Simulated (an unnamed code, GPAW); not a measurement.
## GaO (model structure): what the settings do to the optical spectrum

Aim: to see which settings the spectrum of GaO (model structure) depends on. The cell was made here by substitution or stacking, whether or not such a phase is known. It was built so: All S replaced by O in the R-3m structure of GaS. The cell is first relaxed with the unnamed code.

Calculated with GPAW 26.7.0; DFT, LDA, plane-wave PAW (GPAW data sets), scalar-relativistic, RPA, optical limit.

**1. Starting point**

Symmetry: R-3m, No. 166, trigonal system. The conventional cell has a = 3.046 Å, b = 3.046 Å, c = 20.262 Å, α = 90.00°, β = 90.00°, γ = 120.00°. Ga has 3 O at 1.98 Å and 1 Ga at 2.06 Å nearest. O has 3 Ga at 1.98 Å nearest. All S replaced by O in the R-3m structure of GaS. Farther neighbours and most contacts between anions are not listed.

**2. Relaxation**

Spectra hang on bond lengths, so the cell is first brought to its minimum.

This step: DFT, LDA, plane-wave PAW, default files, scalar-relativistic, relaxation (unnamed code).

input.yaml reads:

```yaml
crystal:
  lattice:
    - [1.52321626, 0.87942932, 6.75395473]
    - [-1.52321626, 0.87942932, 6.75395473]
    - [0.0, -1.75885864, 6.75395473]
  atoms:
    - { symbol: Ga, position: [0.05082419, 0.05082419, 0.05082419] }
    - { symbol: Ga, position: [0.94917581, 0.94917581, 0.94917581] }
    - { symbol: O, position: [0.76194813, 0.76194813, 0.76194813] }
    - { symbol: O, position: [0.23805187, 0.23805187, 0.23805187] }
kpoints:
  mp_grid: { grid: [9, 9, 9] }
scf:
  occupations: { method: fermi_dirac, width: 0.05 }
hamiltonian:
  xc: lda
output:
  forces: true
  stress: true
relax:
  f_tol: 0.02
  max_steps: 50
  cell: {}
```

Command:

```sh
dft run input.yaml --threads 1 --pin off --max-ram 4096MiB --backend cpu --events-out ev --progress --plain --runs-dir out
```

Numbers of over 12 decimals in the logs are rounded to 6 here.

Log:

```text
[...]
cell:  # Å, volume = 49.2228 Å³
    - [1.530176, 0.883448, 6.068661]
    - [-1.530176, 0.883448, 6.068661]
    - [0, -1.766895, 6.068661]
  atoms:
    - { symbol: Ga, position: [0.067316, 0.067316, 0.067316] }
    - { symbol: Ga, position: [0.932684, 0.932684, 0.932684] }
    - { symbol: O, position: [0.771933, 0.771933, 0.771933] }
    - { symbol: O, position: [0.228067, 0.228067, 0.228067] }
[key lines of the parts left out:]
SCF converged after 5 iterations
Free energy (F): -8525.399833 eV
Fermi energy:    8.862343 eV
P = ⅓ Tr σ = 0.0021 GPa (0.021 kbar)
```

Run time: 60 s. Hardware: 1 thread of Arm Neoverse V2, shared host; peak memory 0.37 GiB.

Step by step:

```
step  energy less that of the first step (eV)  largest force component (eV/Å)  pressure (GPa)  volume (Å³)
   1                                   0.0000                          7.2444           -0.03        54.28
   2                                  -1.0708                          1.9118           -5.66        53.90
   3                                  -1.2339                          0.7233           -1.01        51.68
   4                                  -1.2694                          0.1784            1.25        50.00
   5                                  -1.2762                          0.0284            0.78        49.80
   6                                  -1.2787                          0.0118            0.09        49.69
   7                                  -1.2789                          0.0124            0.07        49.66
   8                                  -1.2788                          0.0003            0.00        49.67
  9*                                  -1.2685                          0.0018           -0.38        49.67
  10                                  -1.2716                          0.0085            0.06        49.21
  11                                  -1.2713                          0.0013            0.01        49.27
 12*                                  -1.2696                          0.0011           -0.05        49.27
  13                                  -1.2699                          0.0012            0.01        49.22
 14*                                  -1.2696                          0.0011            0.00        49.22
```

Relaxation steps marked * repeat the geometry before them on a plane-wave basis chosen anew for their cell, so energy and pressure can jump there.

Forces are held to the 12 operations that the run works with; a distortion that breaks them can't arise in this run.

```
conventional cell, symmetrised  before   after   change
                         a (Å)   3.046   3.060   +0.5 %
                         b (Å)   3.046   3.060   +0.5 %
                         c (Å)  20.262  18.206  -10.1 %
              volume (Å³/atom)   13.57   12.31   -9.3 %
```

The atoms that moved most (Å, as changes of fractional coordinates times the final cell):

```
atom     dx     dy      dz  length
 Ga1  0.000  0.000   0.300   0.300
 Ga2  0.000  0.000  -0.300   0.300
  O4  0.000  0.000  -0.182   0.182
  O3  0.000  0.000   0.182   0.182
```

Final coordinates:

```
Ga O
1.0
     1.53018    0.88345    6.06866
    -1.53018    0.88345    6.06866
     0.00000   -1.76690    6.06866
Ga O
2 2
Direct
  0.06732 0.06732 0.06732
  0.93268 0.93268 0.93268
  0.77193 0.77193 0.77193
  0.22807 0.22807 0.22807
```

The relaxation ends with a largest force component of 0.0011 eV/Å and a pressure of 0.00 GPa.

**3. Ground state**

The self-consistent density comes first; it also tells whether there is a gap, which decides the occupations and the need for a Drude term.

This step: DFT, LDA, plane-wave PAW (GPAW data sets), scalar-relativistic, ground state (GPAW 26.7.0).

gs.py reads:

```python
from ase import Atoms
from ase.dft.bandgap import bandgap
from gpaw import GPAW, PW, FermiDirac

atoms = Atoms(['Ga', 'Ga', 'O', 'O'],
              cell=[[1.53017598, 0.88344751, 6.06866107],
                    [-1.53017598, 0.88344751, 6.06866107],
                    [0.00000000, -1.76689503, 6.06866107]],
              scaled_positions=[[0.06731633, 0.06731633, 0.06731633],
                                [0.93268367, 0.93268367, 0.93268367],
                                [0.77193253, 0.77193253, 0.77193253],
                                [0.22806747, 0.22806747, 0.22806747]],
              pbc=[True, True, True])
atoms.calc = GPAW(mode=PW(400), xc='LDA', kpts={'size': (8, 8, 8), 'gamma': True},
                  occupations=FermiDirac(0.05), maxiter=150, txt='gs.txt')
print('energy (eV)', atoms.get_potential_energy())
print('Fermi level (eV)', atoms.calc.get_fermi_level())
print('valence electrons', atoms.calc.get_number_of_electrons())
print('gap (eV)', bandgap(atoms.calc, output=None)[0])
print('direct gap (eV)', bandgap(atoms.calc, direct=True, output=None)[0])
atoms.calc.write('gs.gpw')
```

Command:

```sh
OMP_NUM_THREADS=1 python gs.py
```

Log:

```text
__  _  _
 | _ |_)|_||  |
 |__||  | ||/\| - 26.7.0

Versions:
  Python: 3.12.14
  ASE:    3.29.0
  Numpy:  2.5.5
  Scipy:  1.18.1
  Libxc:  7.0.0

Input parameters:
  mode=PW(ecut=400.0),
  kpts=MonkhorstPack(size=(8, 8, 8), gamma=True),
  maxiter=150,
  occupations=Occupations(name='fermi-dirac', width=0.05, fixmagmom=False),
  xc=XC(name='LDA')

Diagonalizing LCAO Hamiltonian
Converting LCAO to pw mode

       Ga

[...]
|          1 |       -13.780 |     2.000 |
|          2 |        -2.300 |     2.000 |
[...]
|         13 |        15.185 |     0.000 |
|         14 |        17.325 |     0.000 |

Gap: 0.705 eV
Transition (v -> c):
  (s=0, k=149, n=8, [0.50, 0.50, 0.50]) -> (s=0, k=149, n=9, [0.50, 0.50, 0.50])
No difference between direct/indirect transitions

--- standard output ---
energy (eV) -21.075651
Fermi level (eV) 5.678142
valence electrons 18.0
gap (eV) 0.705185
direct gap (eV) 0.705185
[key lines of the parts left out:]
Converged in 9 steps
Free energy:     -21.075653
dipole moment: (-0.000000, 0.000000, -0.000265)  # |e|*Ang
```

Numbers from this step:

- energy: -21.08 eV
- Fermi energy: 5.678 eV
- gap on the k-mesh: 0.7052 eV
- direct gap on the mesh: 0.7052 eV
- electrons: 18

There is a gap, 0.71 eV on this mesh (points off the mesh can give less), so no carriers' term is needed.

**4. Bands for the response**

At the fixed density, many empty bands are solved on the mesh of the response, since the spectrum sums over them.

This step: DFT, LDA, plane-wave PAW (GPAW data sets), scalar-relativistic, bands at fixed density (GPAW 26.7.0).

nscf.py reads:

```python
from ase.dft.bandgap import bandgap
from gpaw import GPAW, FermiDirac

calc = GPAW('gs.gpw').fixed_density(kpts={'size': (10, 10, 10), 'gamma': True}, nbands=41, convergence={'bands': 35},
                                    occupations=FermiDirac(0.001), txt='nscf.txt')
print('gap (eV)', bandgap(calc, output=None)[0])
print('direct gap (eV)', bandgap(calc, direct=True, output=None)[0])
print('top band over the Fermi level (eV)', min(calc.get_eigenvalues(kpt=k)[34] for k in range(len(calc.get_ibz_k_points()))) - calc.get_fermi_level())
calc.write('full.gpw', mode='all')
```

Command:

```sh
OMP_NUM_THREADS=1 python nscf.py
```

Log:

```text
Diagonalizing LCAO Hamiltonian
Converting LCAO to pw mode
convergence criteria:
- Maximum integral of absolute [eigenst]ate change: 4e-08 eV^2 / valence electron
maximum number of iterations: 150

SCF iterations
|iter     |      energy | eigst |  dens |
|iter:   1||             | +3.24 |       |
|iter:   2||             | +1.69 |       |
|iter:   3||             | +0.55 |       |
[...]
|iter:   9||             | -6.25 |       |
|iter:  10||             | -7.15 |       |
|iter:  11||             | -7.71c|       |
SCF steps: 11
  __  _  _
 | _ |_)|_||  |
 |__||  | ||/\| - 26.7.0

Versions:
  Python: 3.12.14
  ASE:    3.29.0
  Numpy:  2.5.5
  Scipy:  1.18.1
  Libxc:  7.0.0

Input parameters:
  mode=PW(ecut=400.0),
  convergence={'bands': 35},
  gpts=array([30, 30, 30]),
  kpts=MonkhorstPack(size=(10, 10, 10), gamma=True),
  maxiter=150,
  nbands=41,
  occupations=Occupations(name='fermi-dirac', width=0.001, fixmagmom=False),
  parallel={},
  xc=XC(name='LDA')

--- standard output ---
gap (eV) 0.705185
direct gap (eV) 0.705185
top band over the Fermi level (eV) 27.558533
```

**5. Dielectric function, RPA**

Transitions between filled and empty bands, summed over the zone, give the optical response, so mesh, band count and broadening shape it.

The induced potential is part of this response.

This step: DFT, LDA, plane-wave PAW (GPAW data sets), scalar-relativistic, RPA, optical limit (GPAW 26.7.0).

df.py reads:

```python
from gpaw.response.df import DielectricFunction

df = DielectricFunction('full.gpw', frequencies={'type': 'nonlinear', 'domega0': 0.03, 'omega2': 8},
                        ecut=50,
                        eta=0.2,
                        nbands=35,
                        txt='df.txt')
for direction in ['x', 'z']:
    df.get_dielectric_function(xc='RPA', direction=direction, filename=f'df_{direction}.csv')
```

Command:

```sh
OMP_NUM_THREADS=1 python df.py
```

Log:

```text
Using integrator: PointIntegrator
NonLinearFrequencyDescriptor(from 0.000 to 50.231 eV, 466 points)
Nonperiodic BCs:  [False False False]
Using integrator: PointIntegrator
NonLinearFrequencyDescriptor(from 0.000 to 50.231 eV, 466 points)
Nonperiodic BCs:  [False False False]

Calculating chi0 body with:
    Ground state adapter containing:
    Number of spins: 1
    Number of kpoints: 1000
    Number of irreducible kpoints: 282
    Number of completely occupied states: 9
    Number of partially occupied states: 9

    Linear response parametrization:
    q_c: [0.0, 0.0, 0.0]
[...]
Calculating chi0 optical extensions with:
    Ground state adapter containing:
    Number of spins: 1
    Number of kpoints: 1000
    Number of irreducible kpoints: 282
    Number of completely occupied states: 9
    Number of partially occupied states: 9

    Linear response parametrization:
    Number of frequency points: 466
    Planewave cutoff: 50.0
    Number of bands: 35
    Number of planewaves: 37
    Broadening (eta): 0.2
Integrating chi0 head and wings.

Symmetries of q_c:
    Direct symmetries (Uq -> q): 4
    Indirect symmetries (TUq -> q): 0
In total 4 allowed symmetries.

282 groups of equivalent kpoints. 71.8% reduction.

Integral kind: spectral function wings
```

Read-outs, printed or worked out from the files:

| Item | Value |
| --- | --- |
| electronic dielectric constant ε∞, mean over x, y and z (by symmetry where fewer were run) | 5.756 |

The Im ε has structure finer than the step of the table below, so its rows give means over 0.5 eV, whole bins alone (the curve runs from 0 to 19.9 eV). Peaks (eV: height): E ∥ x 4.11: 5.35, 6.99: 4.38, 8.96: 4.28, 10.17: 4.73; E ∥ z 0.72: 2.23, 1.56: 3.65, 2.70: 2.13, 4.20: 2.32, 5.66: 4.03, 7.44: 4.86, 11.94: 5.21.

Sum at mesh points, not converged in k; values under the direct gap are tails of Lorentzian lines. Im ε against photon energy; means over each step:

```
photon energy (eV)   E ∥ x  E ∥ z
               0.5  0.0346   1.21
               1.0  0.0838   1.44
               1.5   0.207   2.90
               2.0   0.366   1.59
               2.5   0.574   1.85
               3.0    1.69   1.93
               3.5    3.93   1.32
               4.0    5.07   2.12
               4.5    4.59   1.88
               5.0    3.86   2.04
               5.5    3.60   3.51
               6.0    4.09   3.45
               6.5    4.06   3.22
               7.0    4.28   3.55
               7.5    4.09   4.44
               8.0    3.78   2.57
               8.5    3.92   1.99
               9.0    4.13   2.01
               9.5    3.65   2.20
              10.0    4.40   2.98
              10.5    4.48   3.80
              11.0    3.15   4.05
              11.5    2.50   4.37
              12.0    2.17   5.00
              12.5    2.02   3.24
              13.0    2.04   2.40
              13.5    2.07   1.91
              14.0    2.12   1.33
              14.5    1.98   1.51
              15.0    1.84   1.36
              15.5    1.58  0.882
              16.0    1.21  0.703
              16.5   0.953  0.731
              17.0    1.03  0.761
              17.5    1.10  0.672
              18.0   0.952  0.546
              18.5   0.755  0.497
              19.0   0.647  0.541
              19.5   0.615  0.624
```

**6. Bootstrap kernel with scissors of 2 eV**

The bootstrap kernel takes its long-range strength from the dielectric function itself, with no typed parameter.

This step: DFT, LDA, plane-wave PAW (GPAW data sets), scalar-relativistic, linear-response TDDFT with the bootstrap kernel, optical limit (GPAW 26.7.0).

df.py reads:

```python
from gpaw.response.df import DielectricFunction

df = DielectricFunction('full.gpw', frequencies={'type': 'nonlinear', 'domega0': 0.03, 'omega2': 8},
                        ecut=50,
                        eta=0.2,
                        nbands=35,
                        eshift=2,
                        txt='df.txt')
for direction in ['x']:
    df.get_dielectric_function(xc='Bootstrap', direction=direction, filename=f'df_{direction}.csv')
```

Command:

```sh
OMP_NUM_THREADS=1 python df.py
```

Log:

```text
Using integrator: PointIntegrator
NonLinearFrequencyDescriptor(from 0.000 to 50.231 eV, 466 points)
Nonperiodic BCs:  [False False False]
Using integrator: PointIntegrator
NonLinearFrequencyDescriptor(from 0.000 to 50.231 eV, 466 points)
Nonperiodic BCs:  [False False False]

Calculating chi0 body with:
    Ground state adapter containing:
    Number of spins: 1
    Number of kpoints: 1000
    Number of irreducible kpoints: 282
    Number of completely occupied states: 9
    Number of partially occupied states: 9

    Linear response parametrization:
    q_c: [0.0, 0.0, 0.0]
[...]
Calculating chi0 optical extensions with:
    Ground state adapter containing:
    Number of spins: 1
    Number of kpoints: 1000
    Number of irreducible kpoints: 282
    Number of completely occupied states: 9
    Number of partially occupied states: 9

    Linear response parametrization:
    Number of frequency points: 466
    Planewave cutoff: 50.0
    Number of bands: 35
    Number of planewaves: 37
    Broadening (eta): 0.2
Integrating chi0 head and wings.

Symmetries of q_c:
    Direct symmetries (Uq -> q): 4
    Indirect symmetries (TUq -> q): 0
In total 4 allowed symmetries.

282 groups of equivalent kpoints. 71.8% reduction.

Integral kind: spectral function wings
```

Numbers from this step:

```
electronic dielectric constant ε∞ along x : 5.074
```

The sum runs over mesh points 0.24 Å⁻¹ apart with no interpolation, so peaks are partly noise of the mesh and static values carry its error.

The runs together. The Im ε by photon energy; read off at these points:

```
photon energy (eV)  base run  bootstrap kernel with scissors of 2 eV
              0.00         0                                       0
              0.50    0.0342                                  0.0159
              1.00    0.0811                                  0.0332
              1.50     0.216                                  0.0536
              2.00     0.377                                  0.0800
              2.50     0.532                                   0.118
              3.00      1.52                                   0.186
              3.50      3.92                                   0.416
              4.00      5.19                                   0.724
              4.11      5.35                                   0.804
              4.50      4.70                                    1.11
              5.00      4.05                                    3.79
              5.50      3.54                                    7.94
              5.66      3.68                                    8.21
              6.00      4.18                                    8.06
              6.50      4.02                                    5.89
              7.00      4.37                                    5.12
              7.50      4.08                                    4.54
              8.00      3.66                                    5.20
              8.50      3.92                                    4.73
              9.00      4.25                                    4.86
              9.50      3.58                                    4.33
             10.00      4.52                                    3.85
             10.17      4.73                                    4.00
             10.50      4.65                                    4.09
             11.00      3.14                                    4.18
             11.50      2.51                                    3.53
             12.00      2.14                                    4.42
             12.50      1.98                                    3.85
             13.00      2.02                                    2.49
             13.50      2.07                                    2.13
             14.00      2.14                                    1.84
             14.50      1.98                                    1.77
             15.00      1.84                                    1.81
             15.50      1.58                                    1.88
             16.00      1.21                                    1.87
             16.50     0.924                                    1.72
             17.00      1.03                                    1.57
             17.50      1.13                                    1.33
             18.00     0.952                                    1.02
             18.50     0.743                                   0.808
             19.00     0.648                                   0.919
             19.50     0.613                                   0.992
```

ε∞ along x goes from 5.35 to 5.07. Kernel and scissors change together here, so their effects are mixed.

(Part 1 of 3 ends here.)

[Machine, clock and banner lines and Python warnings are left out of the logs.]

[Logs are printed without paths, hosts, clocks, repeated set-up lines and the standing remarks that a program may print on its own settings, such as how far it seeks lower states.]

[Hosts, paths, dates, database ids (printed as entryN), source tags and the programs' standing remarks are cut or masked in the printed files.]
